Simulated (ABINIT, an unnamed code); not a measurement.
# Ho: heat capacity C_V against temperature, fitted and tested on a withheld row

This is not the structure that Ho takes at ambient pressure and room temperature (hexagonal, No. 194); it is a model or a phase of other conditions.

System: Ho, 1 Ho in the cell, space group Fm-3m. Cell as run: a = 3.448, b = 3.448, c = 3.448 Å, angles 60.0, 60.0, 60.0°, 1 atoms.

Method: DFT PBEsol, scalar-relativistic, plane waves, PseudoDojo norm-conserving, 4f in core pseudopotentials (the lanthanide files made for PBE) (ABINIT 10.8.3). Settings shared by all rows: cutoff 21 Ha, 12×12×12 k-mesh, nonlocal form spherical harmonics, Gaussian occupations, smearing width 0.01 Ha, 4×4×4 q-mesh, DOS mesh 16×16×16. The files freeze the 4f shell of Ho into the core, so its moment is left out. The base run prints -0.54 GPa, mostly the error of a finite basis; the relaxation, with a smoothed and higher cutoff, had brought the cell to rest. λ is 0.47 by tetrahedra on the dense mesh and 0.54 by the unnamed code's sums without a broadening; neither is converged in the meshes. These are harmonic frequencies at zero temperature: anharmonic shifts and linewidths and thermal expansion are left out. Spin-orbit coupling is left out, which can matter for the heavy elements here. The 4f electrons are frozen in the core as for a trivalent ion, in files made for PBE, so their moments and any magnetic order are left out. The cutoff lies under the value recommended for these files.

Harmonic thermodynamic functions per atom, summed over the density of states scaled to three modes an atom; melting is ignored.

The table, with one value held back:

```csv
temperature (K),heat capacity C_V (J/mol-atom/K)
0,0.00
50,16.41
100,22.31
200,24.24
300,?
400,24.77
500,24.83
600,24.86
700,24.88
800,24.90
900,24.91
1000,24.92
```

**Question.** Choose a law, fit it, and give the withheld heat capacity C_V (temperature = 300 K).

**Law.** At high temperature the harmonic heat capacity approaches 3R as C_V = 3R (1 − Θ²/20T² + b/T⁴), a parabola in 1/T², with Θ the second-moment Debye temperature. Only rows above 0.85 × 3R are used. In symbols, C_V = c0 + c1 w + c2 w², w = 10⁴/T², with heat capacity C_V in J/mol-atom/K.

**Fit.** Least squares on 9 rows gives c0 = 24.9443, c1 = -2.8754 and c2 = 0.24108.

```csv
temperature (K),w,computed,fit,computed − fit
100,1,22.31,22.310,0.000
200,0.25,24.24,24.241,-0.001
400,0.0625,24.77,24.766,0.004
500,0.04,24.83,24.830,0.000
600,0.027778,24.86,24.865,-0.005
700,0.020408,24.88,24.886,-0.006
800,0.015625,24.90,24.899,0.001
900,0.012346,24.91,24.909,0.001
1000,0.01,24.92,24.916,0.004
```

The intercept, 24.94, stands against 3R = 24.94 J/(mol K). From the linear term, Θ = √(−20 × 10⁴ c1 / c0) = 152 K.

**Prediction.** At temperature = 300 K, w = 0.11111, so the law predicts 24.628 J/mol-atom/K. The computed value is 24.63 J/mol-atom/K, within one unit of its last digit of the prediction. The row lies between fitted rows, so this is an interpolation. The miss is of the size of the rounding of the printed values.

Wall times in the study that this comes from, which may hold more runs than are used here (ABINIT, PBEsol, Ho, 1 atom, k-mesh 12×12×12, cutoff 21 Ha), on shared hosts:

| run | q-mesh | hardware | wall time |
| --- | --- | --- | --- |
| single point | – | 4 MPI ranks of Intel Xeon 6975P-C (Granite Rapids) | 5.2 s |
| phonons by linear response | 4×4×4 | 4 MPI ranks of Intel Xeon 6975P-C (Granite Rapids) | 16 min |
| phonon density of states | 4×4×4 | 1 thread of Intel Xeon 6975P-C (Granite Rapids) | 0.73 s |

Each time is that of one step. Some steps read the files of earlier runs, which need not all be listed here.

[Host names and launcher messages were left out of these logs when they were recorded.]

[Logs are printed without paths, hosts, clocks, repeated set-up lines and the standing remarks that a program may print on its own settings, such as how far it seeks lower states.]

[Hosts, paths, dates, database ids (printed as entryN), source tags and the programs' standing remarks are cut or masked in the printed files.]
